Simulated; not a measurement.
# Ta_Mg (0) in a 72-atom cell of MgF2 (P4_2/mnm), part 2 of 2

How does the lattice of MgF2 (P4_2/mnm) respond to Ta_Mg at charge 0, and which states lie at the filling edge? The model is a cell of 72 host atoms with 1 Mg taken out and 1 Ta put in.

Plane-wave PAW DFT, PBEsol; relaxation and single points of a defect supercell.

So far: Set-up; Relaxing the atoms, PBEsol.

## 3. Single point on the relaxed structure

Level of this step: plane-wave PAW DFT, PBEsol; single point of a neutral defect supercell on the structure relaxed with PBEsol; PAW set soft_1.

Defect states can disperse in a cell of this size, so the energy is taken again at a 2×2×2 shifted mesh, on the relaxed structure. This run also reports how far each state near the gap is spread, and the spin density at the nuclei.

The sampling is now a 2×2×2 shifted mesh.

The input, q0_M1.point/input.yaml:

```yaml
crystal:
  checkpoint: "../q0_M1.relax.run"
  host: checkpoint
basis:
  ecutwfc: 420
  xc_grid: 2
hamiltonian:
  xc: pbesol
  pseudopotentials: { kind: paw, paw: { folder: soft_1 }, xc_functional: pbe }
kpoints:
  mp_grid: { grid: [2, 2, 2], shift: [0.5, 0.5, 0.5] }
magnetization:
  spin_polarized: true
  initial_magnetization: 1
  spin_locking: { lock_magnetization: hard }
scf:
  occupations: { method: fermi_dirac, width: 0.01 }
  max_iter: 60
output:
  forces: true
  eigenvalues: true
  charged_corrections:
    epsilon: [2.03, 2.03, 2.06]
    static_epsilon: [5.73, 5.73, 4.84]
    defect_position: [0.5, 0.5, 0.666667]
  eigenstates: { localisation: true }
  populations: true
  efg: {}
checkpoint:
  read: "../q0_M1.relax.run"
  write: "../q0_M1.point.run"
  compress: false
  write_wavefunctions: false
  write_every: 100000
```

On the command line:

```console
dft run input.yaml --threads 4 --pin off --max-ram 15073MiB --backend cpu --events-out ev --progress --plain --runs-dir out
```

Numbers of over 12 decimals in the logs are rounded to 6 here.

The program printed:

```text
[...]
crystal.checkpoint: the structure is that of <dir>, a `relax` run, at its step 7: its result, under pbesol at a charge of 0 e; 72 atoms read, 0 with a starting moment; crystal.structure_sha256 for this input is
Ta: output.efg is read without spin–orbit coupling, which moves field gradients at and beside such atoms by some per cent and up to a factor of two; PAW files take it under magnetization.noncollinear and magnetization.spin_orbit
[...]
Crystal: 72 atoms, lattice volume = 791.292 Å³
Basis set: ecut = 420 eV, 15483 PW (Γ), exchange–correlation on 128×128×128 points (8 copies of the dense FFT grid, shifted against one another)
Bands: 362, of which v1, the nominal top of the filled ones, is band 290 counted from 1 (289 counted from 0)
Symmetry: 1 space group operations
[...]
k-points: 4 of 8 (time reversal used)
[...]
Stability of the state it starts from, as read at its close in the collinear treatment: not read negative (Ritz values of 1 − χ₀K, real part plus size of imaginary part, from 0.74 to 1.2, by its mixing steps under no symmetry); [...]
Starting moments: Σ|m| = 1 μB on 72 of 72 sites; this step starts from the density that it was given
[...]
iter 1 solved again at ethr=2.83e-8 eV; its pass at ethr=3.10e-3 eV (dr2=1.64e-4 eV) is discarded
[...]
SCF iter   6: F=-92318.440735 eV  HF=-92318.440735 eV  |F-HF|=1.06e-9  |Δ(HF+E_count)|=   1.53e-8  Δρ=5.85e-7 (↑5.85e-7 ↓4.72e-7)  dr2=1.35e-9  dr2_m=1.48e-9  M=1.000 μB ∫|m|=1.915 μB  ethr=1.98e-12  ⟨swp⟩=4.0  Hψ=7384  notcnv=0
SCF 1 converged in 6 iterations: F = -92318.440735 eV  dr2 = 1.35e-9
[...]
SCF converged after 6 iterations
[...]
Magnetization: 1.0000 μB (290.0000 up, 289.0000 down)
Absolute magnetization: 1.9463 μB (∫|ρ↑−ρ↓|, with the PAW one-centre terms)
[...]
Per-site moments (μB) at R_I (Å): [(8.856954798956419e-5, 0.807445), (-1.9164714156853908e-5, 0.814439), (0.00198147, 0.830054), [... 69 left out ...]
Free energy (F): -92318.440735 eV
[...]
Internal energy: -92318.440735 eV  (E = F + TS)
E sigma→0 (E₀):  -92318.440735 eV
Fermi energy:    9.390958 (↑ 9.326224, ↓ 9.445224) eV
[...]
--- Forces (eV/Å), atoms counted from 1 ---
  atom   1  Mg     0.00044514     0.00072912    -0.00026022
  atom   2  Mg    -0.00049288    -0.00009867     0.00105167
  [... 12 atoms left out ...]
  atom  15  F     -0.00372813    -0.00104365    -0.00060201
  [... 12 atoms left out ...]
  atom  28  F      0.00384577    -0.00431544     0.01205396
  [... 5 atoms left out ...]
  atom  34  F     -0.00445685     0.00328491     0.00011070
  atom  35  F      0.00056369     0.00002286     0.00068760
  [... 12 atoms left out ...]
  atom  48  F      0.00422748    -0.00420558    -0.00150642
  [... 5 atoms left out ...]
  atom  54  F     -0.00495765     0.00518667    -0.01207326
  [... 1 atom left out ...]
  atom  56  Mg    -0.00232617    -0.00110277    -0.00075086
  [... 5 atoms left out ...]
  atom  62  Mg     0.00181666     0.00033518     0.00044975
  [... 5 atoms left out ...]
  atom  68  Ta     0.00056885     0.00130561     0.00094443
  [... 2 atoms left out ...]
  atom  71  F      0.00330750    -0.00001462     0.00123401
  [... 1 atom left out ...]
  max |Σ_I F_I| component: 6.12e-7 eV/Å
--- PAW observables at the nuclei: V_zz in 10²¹ V/m², potentials from the cell's mean, atoms counted from 1 ---
  [... 28 lines on atoms farther from the defect left out ...]
  atom  15  F  V_zz =    -5.525670   η = 0.9907   by run symmetry: allowed
            electrostatic potential = -735.417990 V   contact ρ = 3115.164587 e/Å³   contact ρ_s (e/Å³): all electrons +0.034772, valence +0.062770
  [... 24 lines on atoms farther from the defect left out ...]
  atom  28  F  V_zz =    -5.921418   η = 0.7430   by run symmetry: allowed
[...]
atom  34  F  V_zz =    -5.820304   η = 0.7530   by run symmetry: allowed
[...]
atom  35  F  V_zz =    -5.000238   η = 0.3431   by run symmetry: allowed
[...]
atom  48  F  V_zz =    -5.820554   η = 0.7532   by run symmetry: allowed
[...]
atom  54  F  V_zz =    -5.921814   η = 0.7433   by run symmetry: allowed
[...]
atom  56  Mg V_zz =    -0.527272   η = 0.7116   by run symmetry: allowed
[...]
atom  62  Mg V_zz =    -0.527372   η = 0.7082   by run symmetry: allowed
[...]
atom  68  Ta V_zz =   -11.050847   η = 0.7105   by run symmetry: allowed
[...]
atom  71  F  V_zz =    -5.526044   η = 0.9900   by run symmetry: allowed
[...]
--- Band table (eV; the first three rows and the last of 8) ---
[...]
[... further k-points left out ...]
--- Löwdin populations: 72 sites ---
  site symbol       q [e]    m [muB]
     0     Mg      8.3460     0.0002
     1     Mg      8.3445    -0.0001
  [... 12 atoms left out ...]
    14      F      7.6232     0.0106
  [... 12 atoms left out ...]
    27      F      7.6411     0.0037
  [... 5 atoms left out ...]
    33      F      7.6379     0.0139
    34      F      7.7743     0.0020
  [... 12 atoms left out ...]
    47      F      7.6378     0.0139
  [... 5 atoms left out ...]
    53      F      7.6411     0.0037
  [... 1 atom left out ...]
    55     Mg      8.3569    -0.0008
  [... 5 atoms left out ...]
    61     Mg      8.3569    -0.0009
  [... 5 atoms left out ...]
    67     Ta     12.1506     0.9347
  [... 2 atoms left out ...]
    70      F      7.6232     0.0106
  [... 1 atom left out ...]
  spilling = 0.004226 (of n_electrons = 579.000000)
```

Wall time 3.2 min (4 threads of Intel Xeon Platinum 8259CL at 2.50GHz (Skylake/Cascade Lake), shared host); peak memory 5.5 GiB.

In the SCF lines HF is the Harris–Foulkes energy and dr2 the Hartree energy of the density residual, in eV; the loop may stop once dr2 is under the threshold and the program's other checks hold. Hψ counts applications of the Hamiltonian.

Under PBEsol at a 2×2×2 shifted mesh the largest force component on this structure is 0.01 eV/Å.

From eigenstates.tsv, first k-point; energies on the run's zero. The participation number counts the atoms that a state is spread over, of 72; bands count from 0.

```
spin  band  energy (eV)  occupation  participation  largest share on  share
down   283        2.102        1.00           30.0               F53   0.05
down   284        2.169        1.00           25.7               F59   0.08
down   285        2.184        1.00           25.9               F21   0.08
down   286        2.186        1.00           26.4                F9   0.07
down   287        2.378        1.00           41.1                F9   0.04
down   288        8.953        1.00            2.7              Ta68   0.59
down   289        9.940        0.00           19.1              Ta68   0.20
down   290       10.241        0.00            2.7              Ta68   0.60
down   291       10.324        0.00            2.9              Ta68   0.58
down   292       11.139        0.00           56.9               F33   0.03
down   293       11.181        0.00           54.9                F3   0.03
  up   284        2.168        1.00           26.4               F59   0.08
  up   285        2.181        1.00           26.4               F21   0.08
  up   286        2.186        1.00           26.2               F29   0.07
  up   287        2.377        1.00           41.0                F9   0.04
  up   288        8.714        1.00            2.8              Ta68   0.58
  up   289        8.825        1.00            2.1              Ta68   0.68
  up   290        9.825        0.00            4.3              Ta68   0.47
  up   291       10.071        0.00           11.0              Ta68   0.29
  up   292       11.112        0.00           52.3              Ta68   0.04
  up   293       11.140        0.00           58.2               F33   0.03
  up   294       11.246        0.00           57.7              Ta68   0.06
```

Under PBEsol at the first k-point of a 2×2×2 shifted mesh, the highest filled state is spin down, spread over 3 of 72 atoms, and the lowest empty one, 0.87 eV above it, is spin up, spread over 4 of 72 atoms.

Löwdin populations of the atoms near the centre, and their excess over far atoms of the same element, which can also hold differences between inequivalent host sites (the log counts sites from 0):

| atom | distance from the centre (Å) | electrons | excess |
| --- | --- | --- | --- |
| Ta68 | 0.00 | 12.151 | - |
| F15 | 2.10 | 7.623 | -0.153 |
| F71 | 2.10 | 7.623 | -0.153 |
| F48 | 2.15 | 7.638 | -0.139 |
| F34 | 2.15 | 7.638 | -0.139 |
| F28 | 2.16 | 7.641 | -0.135 |
| F54 | 2.16 | 7.641 | -0.135 |
| Mg62 | 3.13 | 8.357 | 0.011 |

The largest moments in the atoms' spheres: Ta68 0.40, F34 0.02, F48 0.02, F15 0.01, F71 0.01, F54 0.00 μB.

Isotropic hyperfine couplings from the contact spin densities (Fermi contact term with core polarisation, no dipolar part), the largest:

```
atom  isotope  distance from the centre (Å)  contact spin density (e/Å³)  A (MHz)
Ta68    181Ta                          0.00                        -3.20   -257.0
 F53      19F                          3.54                       -0.138    -86.1
 F33      19F                          3.54                       -0.138    -86.0
  F3      19F                          3.61                       0.0719     44.8
 F65      19F                          3.61                       0.0714     44.5
 F35      19F                          3.54                       0.0645     40.2
 F51      19F                          3.54                       0.0643     40.1
 F28      19F                          2.16                      -0.0495    -30.8
 F54      19F                          2.16                      -0.0493    -30.7
 F48      19F                          2.15                       0.0374     23.3
```

From the caveats of place-levels on the PBEsol run of this state at a 2×2×2 shifted mesh, each cut to its opening words:

- charge 0 (1 μB): its displacements don't fall off away from the defect: farther atoms stand 0.028 Å off the host's places

## 4. What came out

* charge: 0
* total moment: 1.00 μB, locked in the input
* energy gained in the first finished relaxation of this state as set up: 2.17 eV, from the randomly displaced start
* largest displacement from the ideal sites: 0.28 Å
* neighbours of Ta68: F 2.10, F 2.10, F 2.15, F 2.15, F 2.16, F 2.16 Å
* move of Ta68 off its site: 0.00 Å
* highest filled state at the first k-point: spin down, spread over 3 of 72 atoms
* lowest empty state at the first k-point: 0.87 eV above it, spin up, spread over 4 of 72 atoms
* largest contact hyperfine coupling: -257 MHz (181Ta, Ta68)

In words: At charge 0 the cell relaxes by 2.17 eV from its start (a figure that depends in part on that start) in its first finished relaxation; after the last one (PBEsol) atoms stand up to 0.28 Å from the ideal sites; at the first k-point the highest filled state is spread over 3 of 72 atoms and the lowest empty one lies 0.87 eV above it. place-levels (PBEsol) holds charge 0 at 1 μB, and puts (+1/0) at 6.15 eV and (0/−1) at 7.23 eV (with band filling) above the valence top, with a gap of 6.89 eV. The energy fell by 2.166 eV from the randomly displaced start; against the sites as typed, F54 ends farthest off, by 0.28 Å, once the mean shift is taken out. Keep in mind: PBEsol makes the gap too small and tends to spread out bound carriers; spin–orbit coupling, which can matter with heavy atoms, is left out.

[Logs are printed without paths, hosts, clocks, repeated set-up lines and the standing remarks that a program may print on its own settings, such as how far it seeks lower states.]

[Hosts, paths, dates, database ids (printed as entryN), source tags and the programs' standing remarks are cut or masked in the printed files.]

[A defect's name tells the site on which it was built; relaxed atoms can leave that site.]

[For some hosts the program warned that the k-mesh of the response run may be too coarse for force constants and the static dielectric constant; such warnings are not shown here.]
